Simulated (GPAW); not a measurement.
# Core-hole calculation of the S K edge in CdPS3 (R3), part 3 of 4

Wanted: the S K-edge spectrum of CdPS3 (R3), site by site, with its photon-energy scale.

GPAW 26.7.0; X-ray absorption from dipole matrix elements to empty bands, plane-wave PAW LDA.

So far. Step 4 (Spectrum without a core hole, S atom 6): Main maxima below 24 eV (height): 1.7 eV (2.51), 7.3 eV (1.19), 8.8 eV (1.18) and 19.8 eV (0.92). 

## 6. Spectrum with FCH, S atom 3

The holes are 6.2 Å apart. In GPAW the data set carries the hole's charge, so charge=0 means a charged cell and charge=-1 a neutral one. The excited electron is left out and a uniform background balances the charge. After the field has converged, empty bands are computed with the density fixed and the dipole matrix elements are summed.

xas.py reads:

```python
import numpy as np
from ase import Atoms
from ase.parallel import parprint, paropen
from gpaw import GPAW, PW, FermiDirac, Mixer, MixerDif, setup_paths
from gpaw.test import gen
setup_paths.insert(0, '.')
gen('S', name='fch1s', xcname='LDA', corehole=(1, 0, 1), write_xml=True)
from gpaw.mpi import world
world.barrier()

atoms = Atoms('Cd2S6P2',
    cell=[[3.112, 5.39014211, 0],
     [-3.112, 5.39014211, 0],
     [0, -3.59342808, 6.49666667]],
    scaled_positions=[[0.67131333, 0.67131333, 0.01394],
     [0.3291, 0.3291, 0.9873],
     [0.6061, 0.9049, 0.7413],
     [0.9049, 0.2303, 0.7413],
     [0.2303, 0.6061, 0.7413],
     [0.3965, 0.0987, 0.2603],
     [0.0987, 0.7651, 0.2603],
     [0.7651, 0.3965, 0.2603],
     [0.94236667, 0.94236667, 0.8271],
     [0.05666667, 0.05666667, 0.17]],
    pbc=True)
atoms.calc = calc = GPAW(legacy_gpaw=True, mode=PW(430, force_complex_dtype=True), xc='LDA', setups={2: 'fch1s'},
    kpts={'size': (3, 3, 3), 'gamma': True}, occupations=FermiDirac(0.02),
    charge=0, mixer=Mixer(0.1, 5, 50), maxiter=150,
    convergence={'density': 0.0001, 'eigenstates': 1e-6}, txt='scf.txt')
energy = atoms.get_potential_energy() + calc.get_reference_energy()
ef = calc.get_fermi_level()
out = dict(energy=energy, fermi=ef, forces=atoms.get_forces().tolist())
parprint(f'all-electron energy {energy:.4f} eV, Fermi level {ef:.4f} eV')
ev = np.array([[calc.get_eigenvalues(k, s) for k in range(len(calc.get_ibz_k_points()))] for s in range(calc.get_number_of_spins())])
out['homo'], out['lumo'], out['counts'] = ev[ev < ef].max(), ev[ev > ef].min(), sorted(set((ev < ef).sum((0, 2)).tolist()))
out['filled'] = (ev[:, 0] < ef).sum(1).tolist()

from ase.units import Ha
from gpaw.xas import dipole_matrix_elements
nb = int(calc.get_number_of_electrons() / 2) + 132
top, nb = nb, nb + 8 + nb // 12
nscf = calc.fixed_density(kpts={'size': (3, 3, 3), 'gamma': True}, nbands=nb,
    convergence={'bands': top, 'eigenstates': 5e-3}, maxiter=60, txt='nscf.txt')
cell = atoms.cell.array
ops = [cell.T @ U.T @ np.linalg.inv(cell.T) for U in nscf.wfs.kd.symmetry.op_scc]
filled = [35]  # bands filled in the ground state, by spin
E = np.arange(-6, 34, 0.1)
fwhm = np.interp(E, [4, 25], [0.9, 3.5])
Y, X, zero, highest = 0, 0, 1e9, 1e9
for spin in range(nscf.get_number_of_spins()):
    wfs = nscf.wfs
    mine = wfs.bd.get_slice()  # this rank's bands
    A = dipole_matrix_elements(wfs.setups[2])
    eps = np.zeros((wfs.kd.nibzkpts, nb))
    d = np.zeros((3, A.shape[1], wfs.kd.nibzkpts, nb), complex)
    for kpt in wfs.kpt_u:
        if kpt.s == spin and 2 in kpt.P_ani:
            eps[kpt.k, mine] = kpt.eps_n * Ha
            d[:, :, kpt.k, mine] = (kpt.weight * wfs.nspins / 2) ** 0.5 * np.inner(A, kpt.P_ani[2])
    world.sum(eps)
    world.sum(d)
    T = np.einsum('amkn,bmkn->abkn', d, d.conj()).real
    T = sum(np.einsum('ai,ijkn,bj->abkn', R, T, R) for R in ops) / len(ops)
    empty = np.ones_like(eps, bool) & (np.arange(nb) >= filled[spin])
    zero, highest = min(zero, eps[empty].min()), min(highest, eps[:, top - 1].min())
    lines = [(eps, T, empty)] if spin == 0 else lines + [(eps, T, empty)]
for eps, T, empty in lines:
    f = np.einsum('aakn->akn', T).reshape(3, -1)
    x = eps.ravel() - zero
    w = np.interp(x, E, fwhm) / 2.35482
    g = np.exp(-0.5 * ((E[:, None] - x) / w) ** 2) / (w * (2 * np.pi) ** 0.5)
    Y = Y + (f * empty.ravel()) @ g.T
    X = X + (f * ~empty.ravel()) @ g.T
out.update(E=E.round(2).tolist(), xas=Y.tolist(), xes=X.tolist(), zero=zero, valid=highest - zero, nk=len(eps), nb=nb)
for i in range(0, len(E), 10):
    parprint(f'{E[i]:7.2f}', *(f'{v:10.3e}' for v in Y[:, i]))
import json
with paropen('out.json', 'w') as f:
    json.dump(out, f)
```

On the command line:

```sh
> OMP_NUM_THREADS=1 mpirun -n 4 gpaw python xas.py
```

Numbers of over 12 decimals in the logs are rounded to 6 here.

The program printed:

```text
Input parameters:
  convergence: {density: 0.0001,
                eigenstates: 1e-06}
  kpts: {gamma: True,
         size: (3, 3, 3)}
  maxiter: 150
  mixer: {backend: pulay,
          beta: 0.1,
          method: separate,
          nmaxold: 5,
          weight: 50}
  mode: {ecut: 430.0,
         force_complex_dtype: True,
         name: pw}
  occupations: {fixmagmom: False,
                name: fermi-dirac,
                width: 0.02}
  setups: {2: fch1s}

Initialize ...

[... PAW data sets ...]

Reference energy: -385079.618713  # eV

Spin-paired calculation

[... convergence settings ...]
Symmetries present (total): 1
  [... symmetry matrices ...]

27 k-points: 3 x 3 x 3 Monkhorst-Pack grid
14 k-points in the irreducible part of the Brillouin zone
       k-points in crystal coordinates                weights
   0:     0.00000000    0.00000000    0.00000000          1/27
   1:     0.00000000    0.00000000    0.33333333          2/27
   2:     0.00000000    0.33333333   -0.33333333          2/27
   3:     0.00000000    0.33333333    0.00000000          2/27
   4:     0.00000000    0.33333333    0.33333333          2/27
   5:     0.33333333   -0.33333333   -0.33333333          2/27
   6:     0.33333333   -0.33333333    0.00000000          2/27
   7:     0.33333333   -0.33333333    0.33333333          2/27
   8:     0.33333333    0.00000000   -0.33333333          2/27
   9:     0.33333333    0.00000000    0.00000000          2/27
          ...
  13:     0.33333333    0.33333333    0.33333333          2/27

Wave functions: Plane wave expansion
  Cutoff energy: 430.000 eV
  Number of coefficients (min, max): 4408, 4461
  Pulay-stress correction: 0.000000 eV/Ang^3 (de/decut=0.000000)
  Using FFTW library
  Wavefunction extrapolation:
    Improved wavefunction reuse through dual PAW basis

Occupation numbers: Fermi-Dirac:
  width: 0.0200  # eV

Eigensolver
   Davidson(niter=2)

Densities:
  Coarse grid: 30*30*36 grid
  Fine grid: 60*60*72 grid
  Total Charge: 1.000000

Density mixing:
  Method: separate
  Backend: pulay
  Linear mixing parameter: 0.1
  old densities: 5
  Width of damping distribution: 1.1
  Damping of long wavelength oscillations: 50

[... Hamiltonian set-up ...]
Number of atoms: 10
Number of atomic orbitals: 50
Number of bands in calculation: 46
Number of valence electrons: 70
Bands to converge: occupied

... initialized

Initializing position-dependent things.

Density initialized from atomic densities
Creating initial wave functions:
  46 bands from LCAO basis set

                 P

             S
            Cd      S
           S

                  S
         S       Cd
                S

            P

Atomic positions and initial magnetic moments

Positions:
   0 Cd    -0.000000    7.186856    0.090564    ( 0.0000,  0.0000,  0.0000)
   1 Cd    -0.000000   -0.000000    6.414159    ( 0.0000,  0.0000,  0.0000)
   2 S     -0.929866    5.480696    4.815979    ( 0.0000,  0.0000,  0.0000)
   3 S      2.099355    3.455081    4.815979    ( 0.0000,  0.0000,  0.0000)
   4 S     -1.169490    1.844507    4.815979    ( 0.0000,  0.0000,  0.0000)
   5 S      0.926754    1.733829    1.691082    ( 0.0000,  0.0000,  0.0000)
   6 S     -2.073837    3.720635    1.691082    ( 0.0000,  0.0000,  0.0000)
   7 S      1.147083    5.325820    1.691082    ( 0.0000,  0.0000,  0.0000)
   8 P      0.000000    7.186856    5.373393    ( 0.0000,  0.0000,  0.0000)
   9 P     -0.000000    0.000000    1.104433    ( 0.0000,  0.0000,  0.0000)

Unit cell:
           periodic     x           y           z      points  spacing
  1. axis:    yes    3.112000    5.390142    0.000000    30     0.1732
  2. axis:    yes   -3.112000    5.390142    0.000000    30     0.1732
  3. axis:    yes    0.000000   -3.593428    6.496667    36     0.1805

  Lengths:   6.224000   6.224000   7.424244
  Angles:  114.782023 114.782023  60.000000

Effective grid spacing dv^(1/3) = 0.1888

iter:   1   -67.309802
iter:   2   -65.759876   -1.21  -1.06
iter:   3   -63.680307   -1.15  -1.13
iter:   4   -63.591673   -2.20  -1.35
iter:   5   -63.556374   -2.08  -1.46
iter:   6   -63.512949   -2.52  -1.94
iter:   7   -63.488993   -2.96  -2.14
iter:   8   -63.485985c  -3.93  -2.45
iter:   9   -63.485038c  -4.39  -2.71
iter:  10   -63.484907c  -5.25  -3.07
iter:  11   -63.484882c  -5.37  -3.26
iter:  12   -63.484853c  -6.10c -3.42
iter:  13   -63.484844c  -6.36c -3.53
iter:  14   -63.484840c  -7.01c -3.60
iter:  15   -63.484836c  -6.79c -3.69
iter:  16   -63.484834c  -6.98c -4.01c

Converged after 16 iterations.

Dipole moment: (-0.147802, 0.913936, 0.092079) |e|*Ang

Energy contributions relative to reference atoms: (reference = -385079.618713)

Kinetic:        +36.947874
Potential:      -50.146791
External:        +0.000000
XC:             -50.384601
Entropy (-ST):   -0.000000
Local:           +0.098684
SIC:             +0.000000
--------------------------
Free energy:    -63.484834
Extrapolated:   -63.484834

Showing only first 2 kpts
 Kpt  Band  Eigenvalues  Occupancy
  0    33      3.59141    2.00000
  0    34      3.65988    2.00000
  0    35      5.21326    0.00000
  0    36      6.53002    0.00000

  1    33      3.59204    2.00000
  1    34      3.64705    2.00000
  1    35      5.52109    0.00000
[...]
Fermi level: 4.48475

Gap: 1.187 eV
Transition (v -> c):
  (s=0, k=5, n=34, [0.33, -0.33, -0.33]) -> (s=0, k=0, n=35, [0.00, 0.00, 0.00])
Direct/indirect transitions are different
Direct gap: 1.553 eV
Transition at: (s=0, k=0, n=34, [0.00, 0.00, 0.00])

Forces in eV/Ang:
  0 Cd    0.28184   -0.51947    0.86121
  1 Cd   -0.63791    0.00708    0.83994
  2 S    -0.22076   -0.47371   -0.72194
  3 S    -0.21496   -0.14064   -0.24702
  4 S     0.00545   -0.23978   -0.23935
  5 S     0.02656   -0.07258   -0.60185
  6 S    -0.19404   -0.01082   -0.53118
  7 S     0.07867   -0.08758   -0.58244
  8 P     1.02469    1.85430    0.53328
  9 P    -0.14908   -0.31546    0.67956
Scalar-relativistic atomic LDA calculation for S (Sulfur, Z=16)
Core hole in 1s state (1s occupation: 1.0)
450 radial gridpoints.
|------------------------------------------------|
|------------------------------------------------|
[... the atom generator's iteration count ...]

Energy contributions:
-------------------------
Kinetic:     +307.027779
XC:           -20.036781
Potential:   -593.463960
-------------------------
Total:       -306.472962

state      eigenvalue         ekin         rmax
-----------------------------------------------
1s^1.0 :   -94.587655   125.271961        0.063
2s^2.0 :    -9.346963    20.537295        0.374
2p^6.0 :    -7.528664    20.376522        0.303
3s^2.0 :    -1.141348     3.532854        1.290
3p^4.0 :    -0.722112     2.839097        1.384
-----------------------------------------------
(units: Bohr and Hartree)

Generating PAW setup
Kinetic energy of the core from tauc = 289.375410
Cutoffs:
rc(s)=1.840
rc(p)=1.850
rc(d)=1.700
rc(vbar)=1.720
rc(comp)=1.430
rc(nct)=1.850

Kinetic energy of the core states: 288.605682
Charge: 1.0
Core electrons: 9.0
Valence electrons: 6.0
Pseudo-core charge: 0.024693
Shape function alpha=4.890
Pseudo-electron charge 6.344591
state    eigenvalue         norm
--------------------------------
3s(2) :    -1.141348     1.235204
*s    :    -0.141348
3p(4) :    -0.722112     0.962372
*p    :     0.277888
*d    :     0.000000
--------------------------------

Diagonalizing with gridspacing h=0.050

state   all-electron     PAW
-------------------------------
3s:      -1.141348    -1.142157
3p:      -0.722112    -0.722797
*d:                   -0.153507
*f:                   -0.016109
-------------------------------
all-electron energy -385143.1035 eV, Fermi level 4.4848 eV
[...]
31.00  2.542e-06  2.141e-06  2.476e-06
  32.00  2.591e-06  2.167e-06  2.504e-06
  33.00  2.553e-06  2.188e-06  2.460e-06
```

It took 51 s on 4 MPI ranks of Intel Xeon Platinum 8488C (Sapphire Rapids), shared host; peak memory 0.37 GiB.

The S K spectrum, S atom 3, full core hole (charged cell) (energy from the lowest empty level; intensity scaled to a mean of 1 over the first 20 eV; polarised curves are means over the symmetry-equivalent atoms):

```csv
E (eV),isotropic,ε ⊥ c,ε ∥ c
-2.0,0.00,0.00,0.00
-1.5,0.00,0.00,0.00
-1.0,0.00,0.00,0.00
-0.5,0.04,0.04,0.04
0.0,0.37,0.43,0.25
0.5,1.73,2.20,0.78
1.0,2.77,3.57,1.16
1.5,1.96,2.25,1.39
2.0,1.53,1.39,1.80
2.5,1.45,1.34,1.68
3.0,0.98,0.99,0.95
3.5,0.84,0.97,0.59
4.0,0.85,1.01,0.54
4.5,0.77,0.80,0.71
5.0,0.83,0.87,0.75
5.5,0.77,0.87,0.58
6.0,0.69,0.73,0.60
6.5,0.79,0.81,0.75
7.0,1.07,1.12,0.97
7.5,1.17,1.19,1.15
8.0,1.14,1.11,1.20
8.5,1.12,1.13,1.12
9.0,1.10,1.15,1.01
9.5,1.03,1.07,0.95
10.0,0.94,0.96,0.91
10.5,0.87,0.86,0.88
11.0,0.79,0.75,0.86
11.5,0.70,0.65,0.82
12.0,0.64,0.58,0.76
12.5,0.62,0.57,0.72
13.0,0.65,0.62,0.72
13.5,0.72,0.69,0.76
14.0,0.78,0.77,0.79
14.5,0.82,0.83,0.81
15.0,0.85,0.86,0.83
15.5,0.88,0.89,0.85
16.0,0.89,0.90,0.86
16.5,0.89,0.91,0.84
17.0,0.88,0.91,0.83
17.5,0.89,0.92,0.82
18.0,0.91,0.95,0.83
18.5,0.94,0.99,0.84
19.0,0.97,1.03,0.86
19.5,0.98,1.04,0.86
20.0,0.97,1.03,0.85
20.5,0.95,1.00,0.85
21.0,0.92,0.96,0.84
21.5,0.89,0.92,0.83
22.0,0.87,0.90,0.81
22.5,0.86,0.88,0.81
23.0,0.86,0.89,0.81
23.5,0.87,0.89,0.82
24.0,0.87,0.89,0.84
24.5,0.88,0.88,0.87
25.0,0.88,0.87,0.89
25.5,0.88,0.86,0.92
26.0,0.89,0.85,0.95
26.5,0.89,0.85,0.97
27.0,0.89,0.85,0.98
27.5,0.89,0.85,0.98
28.0,0.89,0.85,0.97
28.5,0.88,0.85,0.95
29.0,0.88,0.85,0.93
29.5,0.88,0.86,0.92
30.0,0.88,0.86,0.91
30.5,0.88,0.86,0.91
31.0,0.89,0.87,0.92
```

Main maxima below 24 eV (height): 1.0 eV (2.77), 3.8 eV (0.89), 5.0 eV (0.83), 7.5 eV (1.17) and 19.5 eV (0.98). 

The hole costs E(hole) − E(ground) = 2468.83 eV, and the lowest empty level of the hole cell on the spectrum's mesh lies at 5.21 eV, which puts the zero at 2474.04 eV. One term is added: -16.82 eV, since the hole is spin-paired here and a spin-polarised one costs that much less in the free atom (computed apart). The photon energy is then 2457.22 eV. The functional and the charged cell's background leave an error in such absolute values: in the free atom LDA prices this hole 9.1 eV below PBE (computed apart), and PBE is itself good to a few eV.

## 7. Spectrum with FCH, S atom 6

The holes are 6.2 Å apart. The excited electron is left out and a uniform background balances the charge. After the field has converged, empty bands are computed with the density fixed and the dipole matrix elements are summed.

xas.py: that of step 6 with these lines changed.

```diff
@@ -25,3 +25,3 @@
     pbc=True)
-atoms.calc = calc = GPAW(legacy_gpaw=True, mode=PW(430, force_complex_dtype=True), xc='LDA', setups={2: 'fch1s'},
+atoms.calc = calc = GPAW(legacy_gpaw=True, mode=PW(430, force_complex_dtype=True), xc='LDA', setups={5: 'fch1s'},
     kpts={'size': (3, 3, 3), 'gamma': True}, occupations=FermiDirac(0.02),
@@ -52,3 +52,3 @@
     mine = wfs.bd.get_slice()  # this rank's bands
-    A = dipole_matrix_elements(wfs.setups[2])
+    A = dipole_matrix_elements(wfs.setups[5])
     eps = np.zeros((wfs.kd.nibzkpts, nb))
@@ -56,5 +56,5 @@
     for kpt in wfs.kpt_u:
-        if kpt.s == spin and 2 in kpt.P_ani:
+        if kpt.s == spin and 5 in kpt.P_ani:
             eps[kpt.k, mine] = kpt.eps_n * Ha
-            d[:, :, kpt.k, mine] = (kpt.weight * wfs.nspins / 2) ** 0.5 * np.inner(A, kpt.P_ani[2])
+            d[:, :, kpt.k, mine] = (kpt.weight * wfs.nspins / 2) ** 0.5 * np.inner(A, kpt.P_ani[5])
     world.sum(eps)
```

The program printed:

```text
Input parameters:
  convergence: {density: 0.0001,
                eigenstates: 1e-06}
  kpts: {gamma: True,
         size: (3, 3, 3)}
  maxiter: 150
  mixer: {backend: pulay,
          beta: 0.1,
          method: separate,
          nmaxold: 5,
          weight: 50}
  mode: {ecut: 430.0,
         force_complex_dtype: True,
         name: pw}
  occupations: {fixmagmom: False,
                name: fermi-dirac,
[...]
*p    :     0.277888
*d    :     0.000000
--------------------------------

Diagonalizing with gridspacing h=0.050

state   all-electron     PAW
-------------------------------
3s:      -1.141348    -1.142157
3p:      -0.722112    -0.722797
*d:                   -0.153507
*f:                   -0.016109
-------------------------------
all-electron energy -385143.1155 eV, Fermi level 4.4743 eV
[...]
32.00  2.594e-06  2.158e-06  2.511e-06
  33.00  2.576e-06  2.198e-06  2.471e-06
[key lines of the parts left out:]
Converged after 16 iterations.
Dipole moment: (0.116831, 0.553700, -0.817364) |e|*Ang
Free energy:    -63.496748
Fermi level: 4.47428
```

Run time: 51 s. Hardware: 4 MPI ranks; peak memory 0.37 GiB; 3.4 min of CPU time.

The S K spectrum, S atom 6, full core hole (charged cell) (energy from the lowest empty level; intensity scaled to a mean of 1 over the first 20 eV; polarised curves are means over the symmetry-equivalent atoms):

```csv
E (eV),isotropic,ε ⊥ c,ε ∥ c
-2.0,0.00,0.00,0.00
-1.5,0.00,0.00,0.00
-1.0,0.00,0.00,0.00
-0.5,0.05,0.05,0.05
0.0,0.49,0.59,0.31
0.5,2.05,2.65,0.85
1.0,2.76,3.57,1.13
1.5,1.75,1.99,1.26
2.0,1.51,1.39,1.74
2.5,1.51,1.35,1.82
3.0,0.96,0.94,1.00
3.5,0.74,0.81,0.61
4.0,0.83,0.95,0.59
4.5,0.78,0.81,0.71
5.0,0.82,0.86,0.73
5.5,0.77,0.87,0.56
6.0,0.69,0.75,0.57
6.5,0.77,0.78,0.73
7.0,1.04,1.08,0.95
7.5,1.16,1.18,1.13
8.0,1.13,1.10,1.20
8.5,1.11,1.10,1.13
9.0,1.10,1.14,1.03
9.5,1.04,1.09,0.95
10.0,0.96,0.98,0.90
10.5,0.88,0.88,0.88
11.0,0.80,0.77,0.86
11.5,0.72,0.67,0.82
12.0,0.65,0.59,0.76
12.5,0.62,0.57,0.72
13.0,0.65,0.61,0.72
13.5,0.71,0.68,0.77
14.0,0.77,0.75,0.80
14.5,0.82,0.82,0.83
15.0,0.85,0.86,0.84
15.5,0.88,0.89,0.85
16.0,0.89,0.91,0.85
16.5,0.89,0.91,0.84
17.0,0.88,0.91,0.82
17.5,0.88,0.92,0.81
18.0,0.90,0.95,0.82
18.5,0.93,0.98,0.83
19.0,0.96,1.02,0.85
19.5,0.97,1.03,0.85
20.0,0.97,1.02,0.85
20.5,0.94,0.99,0.84
21.0,0.91,0.96,0.83
21.5,0.89,0.92,0.82
22.0,0.87,0.89,0.81
22.5,0.86,0.88,0.81
23.0,0.86,0.88,0.81
23.5,0.86,0.88,0.82
24.0,0.87,0.88,0.84
24.5,0.87,0.87,0.86
25.0,0.87,0.86,0.89
25.5,0.88,0.85,0.92
26.0,0.88,0.84,0.95
26.5,0.88,0.84,0.98
27.0,0.89,0.83,0.99
27.5,0.89,0.83,1.00
28.0,0.88,0.83,0.99
28.5,0.88,0.83,0.97
29.0,0.87,0.83,0.95
29.5,0.87,0.84,0.94
30.0,0.87,0.84,0.93
30.5,0.88,0.85,0.93
31.0,0.89,0.86,0.93
```

Main maxima below 24 eV (height): 0.9 eV (2.83), 2.3 eV (1.58), 4.0 eV (0.83), 7.5 eV (1.16) and 19.5 eV (0.97). 

The hole costs E(hole) − E(ground) = 2468.82 eV, and the lowest empty level of the hole cell on the spectrum's mesh lies at 5.16 eV, which puts the zero at 2473.97 eV. With the free-atom term of -16.82 eV for this edge, the photon energy is 2457.15 eV.

(Continued in part 4 of 4.)

[Banner, clock and machine lines of the logs are left out without a mark of their own.]

[Logs are printed without paths, hosts, clocks, repeated set-up lines and the standing remarks that a program may print on its own settings, such as how far it seeks lower states.]

[Hosts, paths, dates, database ids (printed as entryN), source tags and the programs' standing remarks are cut or masked in the printed files.]

[Lists of maxima count a maximum above −3 eV only where it reaches 4 % of the highest in the window and stands out from its surroundings by 2 % of it (1.5 % where it reaches 55 %); shoulders and weaker maxima are passed over, and of the rest the first, up to two pre-edge ones and the few strongest are named.]
